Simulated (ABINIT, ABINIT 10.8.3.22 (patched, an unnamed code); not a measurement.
**TlBr (Pm-3m): bands and cutoff in G0W0 with ABINIT**

Aim: raise bands and screening cutoff together for TlBr (Pm-3m) and follow gap and time.

Program: ABINIT 10.8.3.22 (patched build). Level of theory: PBE and many-body steps on it, plane waves. Results are calculated unless marked as measured.

## 1. The structure

Symmetry: Pm-3m, No. 221, cubic system. The conventional cell has a = 3.980 Å, b = 3.980 Å, c = 3.980 Å, α = 90.00°, β = 90.00°, γ = 90.00°. Nearest to Tl lie 8 Br at 3.45 Å. Br has 8 Tl at 3.45 Å nearest. Farther neighbours and most contacts between anions are not listed.

The cell and positions come from the Crystallography Open Database and are kept as given unless a step says otherwise. Spin-orbit coupling is left out unless a step names it.

## 2. Empty states on the mesh, 2×2×2 mesh, 122 bands

This step: ABINIT 10.8.3.22 (patched build); DFT, PBE, plane waves, norm-conserving pseudopotentials.

The sums over transitions need many empty states on a uniform mesh; this step solves for them.

Contents of run.abi:

```
acell 3*1.0 Angstrom
rprim 
  3.980000000000 0.000000000000 0.000000000000
  0.000000000000 3.980000000000 0.000000000000
  0.000000000000 0.000000000000 3.980000000000
ntypat 2
znucl 81 35
natom 2
typat 1 2
xred 
  0.000000000000 0.000000000000 0.000000000000
  0.500000000000 0.500000000000 0.500000000000
pp_dirpath "pseudos"
pseudos "Tl.upf, Br.upf"
ecut 27
ngkpt 2 2 2
nshiftk 1
shiftk 0 0 0
kptopt 1
chksymbreak 0
iscf -2
irdden 1
istwfk *1
nband 122
nbdbuf 10
tolwfr 1e-09
nstep 60
prtvol 0
indata_prefix "in"
outdata_prefix "out"
tmpdata_prefix "tmp"
```

Command:

```console
$ abinit run.abi > log
```

Numbers of over 12 decimals in the logs are rounded to 6 here.

Log:

```text
.Version 10.8.3.22 of ABINIT. v10.8.2 released Aug 2026.

 Symmetries : space group Pm -3 m (#221); Bravais cP (primitive cubic)
[... echo of the input left out ...]
== DATASET  1 ==================================================================
-   mpi_nproc: 1, omp_nthreads: -1 (-1 if OMP is not activated)

--- !DatasetInfo
iteration_state: {dtset: 1, }
dimensions: {natom: 2, nkpt: 4, mband: 122, nsppol: 1, nspinor: 1, nspden: 1, mpw: 2897, }
cutoff_energies: {ecut:  27.0, pawecutdg:  -1.0, }
[...]
2.79840    2.79840    2.82575    2.87128    2.87128    2.90420    2.90420    2.90420
   2.92484    2.92484    2.93833    2.93833    2.93833    3.00665    3.00709    3.00889
   3.01448    3.01539
 prteigrs : prtvol=0 or 1, do not print more k-points.

== END DATASET(S) ==============================================================
================================================================================

 -outvars: echo values of variables after computation  --------
            nband         122
             nkpt           4
          spgroup         221
 [... the other variables as echoed above ...]

 Calculation completed.
```

The job ended after 39 s (1 MPI rank of Arm Neoverse V2, shared host; peak memory 0.08 GiB).

Numbers from this step:

```
gap                                                           : 1.863 eV
k of the valence top                                          : 0.5, 0, 0
k of the conduction bottom                                    : 0.5, 0, 0
least direct gap                                              : 1.863 eV
k points computed                                             : 4
lowest point of the top converged band, above the valence top : 72.5347 eV
```

On this mesh the gap is 1.863 eV.

The density comes from a self-consistent run that is not shown.

## 3. Screening, 2×2×2 mesh, 22 bands, screening to 62.6 eV

The RPA dielectric matrix is built and inverted for each q.

This step: RPA screening on PBE, plane waves, norm-conserving pseudopotentials.

Changes to run.abi since step 2:

```diff
@@ -20,10 +20,11 @@
 chksymbreak 0
-iscf -2
-irdden 1
 istwfk *1
-nband 122
-nbdbuf 10
-tolwfr 1e-09
-nstep 60
-prtvol 0
+occopt 1
+irdwfk 1
+optdriver 3
+nband 22
+ecuteps 2.3
+inclvkb 2
+awtr 1
+symchi 1
 indata_prefix "in"
```

Command:

```console
$ abinit run.abi > log
```

Log:

```text
.Version 10.8.3.22 of ABINIT. v10.8.2 released Aug 2026.

 Symmetries : space group Pm -3 m (#221); Bravais cP (primitive cubic)
[... echo of the input left out ...]
== DATASET  1 ==================================================================
-   mpi_nproc: 1, omp_nthreads: -1 (-1 if OMP is not activated)

--- !DatasetInfo
iteration_state: {dtset: 1, }
dimensions: {natom: 2, nkpt: 4, mband: 22, nsppol: 1, nspinor: 1, nspden: 1, mpw: 2897, }
cutoff_energies: {ecut:  27.0, pawecutdg:  -1.0, }
electrons: {nelect:   2.00000000E+01, charge:   0.00000000E+00, occopt:   1.00000000E+00, tsmear:   1.00000000E-02, }

 SCREENING: Calculation of the susceptibility and dielectric matrices

 Based on a program developped by R.W. Godby, V. Olevano, G. Onida, and L. Reining.
 Incorporated in ABINIT by V. Olevano, G.-M. Rignanese, and M. Torrent.
.Using double precision arithmetic ; gwpc =  8

[... cell and pseudopotentials left out ...]
--------------------------------------------------------------------------------

 ==== K-mesh for the wavefunctions ====
 Number of points in the irreducible wedge :     4
[... list of points left out ...]
 Together with 48 symmetry operations and time-reversal symmetry
 yields     8 points in the full Brillouin Zone.

 ==== Q-mesh for the screening function ====
 Number of points in the irreducible wedge :     4
[... list of points left out ...]
 Together with 48 symmetry operations and time-reversal symmetry
 yields     8 points in the full Brillouin Zone.

 setmesh: FFT mesh size selected  =    24x   24x   24
          total number of points  =        13824

 vcoul_init : cutoff-mode = AUXILIARY_FUNCTION
 q-points for optical limit:   1
     1)      0.000010    0.000020    0.000030

- screening: taking advantage of time-reversal symmetry
- Maximum band index for partially occupied states nbvw = 10
- Remaining bands to be divided among processors   nbcw = 12
- Number of bands treated by each node ~12

 Number of electrons calculated from density =   20.0000; Expected =   20.0000
 average of density, n =  0.047009
 r_s =    1.7189
 omega_plasma =   20.9145 [eV]

 calculating chi0 at frequencies [eV] :
  1    0.000000E+00    0.000000E+00
  2    0.000000E+00    2.091451E+01

--------------------------------------------------------------------------------
  q-point number  1        q = ( 0.000000, 0.000000, 0.000000) [r.l.u.]
--------------------------------------------------------------------------------
[... chi0 elements left out ...]
 For q-point:  0.000010 0.000020 0.000030
  dielectric constant =  15.9182
  dielectric constant without local fields =  18.0076

  Average fulfillment of the sum rule on Im[epsilon] for q-point    1 :     24.68  [%]
[... wings left out ...]
  q-point number  2        q = ( 0.500000, 0.000000, 0.000000) [r.l.u.]
--------------------------------------------------------------------------------
[... chi0 elements left out ...]
  Average fulfillment of the sum rule on Im[epsilon] for q-point    2 :     43.40  [%]

 [... 2 further q-points ...]
```

The job ended after 2.4 s (1 MPI rank; peak memory 0.1 GiB).

This step gave:

| Quantity | Value |
| --- | --- |
| ε∞ with local fields, on this mesh, along the program's q direction | 15.92 |
| the same without local fields | 18.01 |
| plasma frequency | 20.91 eV |
| plane waves in the screening matrix | 81 |

Local fields lower ε∞ by 12 %. On a Γ-centred mesh this coarse the value itself is usually too large, while a short band sum pulls it down.

## 4. 22 bands, 62.6 eV

The self-energy is evaluated for the states that the input lists, and the levels follow from it, in one-shot runs by the linearised quasiparticle equation.

This step: G0W0 on PBE, plane waves, norm-conserving pseudopotentials.

Changes to run.abi since step 3:

```diff
@@ -23,8 +23,17 @@
 irdwfk 1
-optdriver 3
+optdriver 4
 nband 22
+gwcalctyp 0
+ecutsigx 27
+symsigma 1
+nkptgw 2
+kptgw 
+  0.5000000000 0.0000000000 0.0000000000
+  0.0000000000 0.0000000000 0.0000000000
+bdgw 
+  8 13
+  8 12
 ecuteps 2.3
-inclvkb 2
-awtr 1
-symchi 1
+irdscr 1
+ppmodel 1
 indata_prefix "in"
```

Command:

```console
$ abinit run.abi > log
```

Log:

```text
.Version 10.8.3.22 of ABINIT. v10.8.2 released Aug 2026.

 Symmetries : space group Pm -3 m (#221); Bravais cP (primitive cubic)
[... echo of the input left out ...]
== DATASET  1 ==================================================================
-   mpi_nproc: 1, omp_nthreads: -1 (-1 if OMP is not activated)

--- !DatasetInfo
iteration_state: {dtset: 1, }
dimensions: {natom: 2, nkpt: 4, mband: 22, nsppol: 1, nspinor: 1, nspden: 1, mpw: 2897, }
cutoff_energies: {ecut:  27.0, pawecutdg:  -1.0, }
electrons: {nelect:   2.00000000E+01, charge:   0.00000000E+00, occopt:   1.00000000E+00, tsmear:   1.00000000E-02, }

 SIGMA: Calculation of the GW corrections

 Based on a program developped by R.W. Godby, V. Olevano, G. Onida, and L. Reining.
 Incorporated in ABINIT by V. Olevano, G.-M. Rignanese, and M. Torrent.
.Using double precision arithmetic ; gwpc =  8

[... cell and pseudopotentials left out ...]
--------------------------------------------------------------------------------

 ==== K-mesh for the wavefunctions ====
 Number of points in the irreducible wedge :     4
[... list of points left out ...]
 Together with 48 symmetry operations and time-reversal symmetry
 yields     8 points in the full Brillouin Zone.

 ==== Q-mesh for screening function ====
 Number of points in the irreducible wedge :     4
[... list of points left out ...]
 Together with 48 symmetry operations and time-reversal symmetry
 yields     8 points in the full Brillouin Zone.

 vcoul_init : cutoff-mode = AUXILIARY_FUNCTION
 q-points for optical limit:   1
     1)      0.000010    0.000020    0.000030
 setmesh: FFT mesh size selected  =    36x   36x   36
          total number of points  =        46656

 Number of electrons calculated from density =   20.0000; Expected =   20.0000
 average of density, n =  0.047009
 r_s =    1.7189
 omega_plasma =   20.9145 [eV]

 === KS Band Gaps ===
  >>>> For spin  1
   Minimum direct gap =   1.8632 [eV], located at k-point      :   0.5000  0.0000  0.0000
   Fundamental gap    =   1.8632 [eV], Top of valence bands at :   0.5000  0.0000  0.0000
                                       Bottom of conduction at :   0.5000  0.0000  0.0000
 SIGMA fundamental parameters:
 PLASMON POLE MODEL  1
 number of plane-waves for SigmaX                 2897
 number of plane-waves for SigmaC and W             81
 number of plane-waves for wavefunctions          2897
 number of bands                                    22
 number of independent spin polarizations            1
 number of spinorial components                      1
 number of k-points in IBZ                           4
 number of q-points in IBZ                           4
 number of symmetry operations                      48
 number of k-points in BZ                            8
 number of q-points in BZ                            8
 number of frequencies for dSigma/dE                 9
 frequency step for dSigma/dE [eV]                0.25
 number of omega for Sigma on real axis              0
 max omega for Sigma on real axis  [eV]           0.00
 zcut for avoiding poles [eV]                     0.10

 EPSILON^-1 parameters (SCR file):
 dimension of the eps^-1 matrix on file             81
 dimension of the eps^-1 matrix used                81
 number of plane-waves for wavefunctions          2897
 number of bands                                    22
 number of q-points in IBZ                           4
 number of frequencies                               2
 number of real frequencies                          1
 number of imag frequencies                          1

 matrix elements of self-energy operator (all in [eV])

 Perturbative Calculation

--- !SelfEnergy_ee
iteration_state: {dtset: 1, }
kpoint     : [   0.500,    0.000,    0.000, ]
spin       : 1
KS_gap     :    1.863
QP_gap     :    2.219
Delta_QP_KS:    0.355
data: !SigmaeeData |
     Band     E0 <VxcDFT>   SigX SigC(E0)      Z dSigC/dE  Sig(E)    E-E0       E
        8   1.391 -13.101 -16.613   3.711   0.775  -0.290 -12.947   0.154   1.545
        9   1.391 -13.101 -16.613   3.711   0.775  -0.290 -12.947   0.154   1.545
       10   2.190 -13.375 -15.870   2.807   0.793  -0.261 -13.128   0.248   2.438
       11   4.053  -8.537  -5.207  -2.593   0.818  -0.222  -7.934   0.603   4.656
       12   7.964  -9.384  -5.600  -2.566   0.818  -0.222  -8.387   0.997   8.960
       13   7.964  -9.384  -5.600  -2.566   0.818  -0.222  -8.387   0.997   8.960

--- !SelfEnergy_ee
iteration_state: {dtset: 1, }
kpoint     : [   0.000,    0.000,    0.000, ]
spin       : 1
KS_gap     :    8.318
QP_gap     :    9.412
Delta_QP_KS:    1.094
data: !SigmaeeData |
     Band     E0 <VxcDFT>   SigX SigC(E0)      Z dSigC/dE  Sig(E)    E-E0       E
        8   0.893 -12.426 -16.077   3.695   0.772  -0.296 -12.392   0.034   0.926
        9   0.893 -12.426 -16.077   3.695   0.772  -0.296 -12.392   0.034   0.926
       10   0.893 -12.426 -16.077   3.695   0.772  -0.296 -12.392   0.034   0.926
       11   9.211  -7.982  -3.334  -3.274   0.821  -0.218  -6.853   1.128  10.339
       12   9.211  -7.982  -3.334  -3.274   0.821  -0.218  -6.853   1.128  10.339

== END DATASET(S) ==============================================================
================================================================================

 -outvars: echo values of variables after computation  --------
           etotal      0.0000000000E+00
            nband          22
             nkpt           4
          spgroup         221
 [... the other variables as echoed above ...]

 Calculation completed.
```

Elapsed: 2.5 s, on 1 MPI rank; peak memory 0.11 GiB.

This step gave:

* G0W0 gap on the points computed: 2.218 eV
* starting gap on the mesh: 1.863 eV
* k of the valence top: 0.5, 0, 0
* k of the conduction bottom: 0.5, 0, 0
* Z at the valence top: 0.793
* Z at the conduction bottom: 0.818
* least direct G0W0 gap on the computed points: 2.218 eV

The gap on the mesh goes from 1.86 eV to 2.22 eV, a correction of +0.35 eV.

## 5. Screening, 2×2×2 mesh, 51 bands, screening to 114.3 eV

This step: RPA screening on PBE, plane waves, norm-conserving pseudopotentials.

Changes to run.abi since step 4:

```diff
@@ -23,17 +23,8 @@
 irdwfk 1
-optdriver 4
-nband 22
-gwcalctyp 0
-ecutsigx 27
-symsigma 1
-nkptgw 2
-kptgw 
-  0.5000000000 0.0000000000 0.0000000000
-  0.0000000000 0.0000000000 0.0000000000
-bdgw 
-  8 13
-  8 12
-ecuteps 2.3
-irdscr 1
-ppmodel 1
+optdriver 3
+nband 51
+ecuteps 4.2
+inclvkb 2
+awtr 1
+symchi 1
 indata_prefix "in"
```

Command:

```console
$ abinit run.abi > log
```

Log:

```text
.Version 10.8.3.22 of ABINIT. v10.8.2 released Aug 2026.

 Symmetries : space group Pm -3 m (#221); Bravais cP (primitive cubic)
[... echo of the input left out ...]
== DATASET  1 ==================================================================
-   mpi_nproc: 1, omp_nthreads: -1 (-1 if OMP is not activated)

--- !DatasetInfo
iteration_state: {dtset: 1, }
dimensions: {natom: 2, nkpt: 4, mband: 51, nsppol: 1, nspinor: 1, nspden: 1, mpw: 2897, }
cutoff_energies: {ecut:  27.0, pawecutdg:  -1.0, }
electrons: {nelect:   2.00000000E+01, charge:   0.00000000E+00, occopt:   1.00000000E+00, tsmear:   1.00000000E-02, }

 SCREENING: Calculation of the susceptibility and dielectric matrices

 Based on a program developped by R.W. Godby, V. Olevano, G. Onida, and L. Reining.
 Incorporated in ABINIT by V. Olevano, G.-M. Rignanese, and M. Torrent.
.Using double precision arithmetic ; gwpc =  8

[... cell and pseudopotentials left out ...]
--------------------------------------------------------------------------------

 ==== K-mesh for the wavefunctions ====
 Number of points in the irreducible wedge :     4
[... list of points left out ...]
 Together with 48 symmetry operations and time-reversal symmetry
 yields     8 points in the full Brillouin Zone.

 ==== Q-mesh for the screening function ====
 Number of points in the irreducible wedge :     4
[... list of points left out ...]
 Together with 48 symmetry operations and time-reversal symmetry
 yields     8 points in the full Brillouin Zone.

 setmesh: FFT mesh size selected  =    25x   25x   25
          total number of points  =        15625

 vcoul_init : cutoff-mode = AUXILIARY_FUNCTION
 q-points for optical limit:   1
     1)      0.000010    0.000020    0.000030

- screening: taking advantage of time-reversal symmetry
- Maximum band index for partially occupied states nbvw = 10
- Remaining bands to be divided among processors   nbcw = 41
- Number of bands treated by each node ~41

 Number of electrons calculated from density =   20.0000; Expected =   20.0000
 average of density, n =  0.047009
 r_s =    1.7189
 omega_plasma =   20.9145 [eV]

 calculating chi0 at frequencies [eV] :
  1    0.000000E+00    0.000000E+00
  2    0.000000E+00    2.091451E+01

--------------------------------------------------------------------------------
  q-point number  1        q = ( 0.000000, 0.000000, 0.000000) [r.l.u.]
--------------------------------------------------------------------------------
[... chi0 elements left out ...]
 For q-point:  0.000010 0.000020 0.000030
  dielectric constant =  15.9597
  dielectric constant without local fields =  18.1660

  Average fulfillment of the sum rule on Im[epsilon] for q-point    1 :     61.33  [%]
[... wings left out ...]
  q-point number  2        q = ( 0.500000, 0.000000, 0.000000) [r.l.u.]
--------------------------------------------------------------------------------
[... chi0 elements left out ...]
  Average fulfillment of the sum rule on Im[epsilon] for q-point    2 :     79.92  [%]

 [... 2 further q-points ...]
```

Elapsed: 4.7 s, on 1 MPI rank; peak memory 0.12 GiB.

Numbers from this step:

```
ε∞ with local fields, on this mesh, along the program's q direction : 15.96
the same without local fields                                       : 18.17
plasma frequency                                                    : 20.91 eV
plane waves in the screening matrix                                 : 179
```

(Continued in part 2 of 2.)

[Paths, hosts, dates, memory and timing lines, banners, echoed tables and standing remarks are left out of the program output.]

[Logs are printed without paths, hosts, clocks, repeated set-up lines and the standing remarks that a program may print on its own settings, such as how far it seeks lower states.]

[Runs of the session that timed out or met a known fault of the program may be left out.]

[Hosts, paths, dates, database ids (printed as entryN), source tags and the programs' standing remarks are cut or masked in the printed files.]

[G0W0 gaps are taken among the corrected bands and points alone; a level outside them can change the order at an edge.]

[Where the unnamed code stands beside ABINIT at settings called matched, ABINIT's density can come from a denser mesh and the files from another edition; pairs whose starting gaps differed by over 0.03 eV were left out, so agreement reads better than it is.]
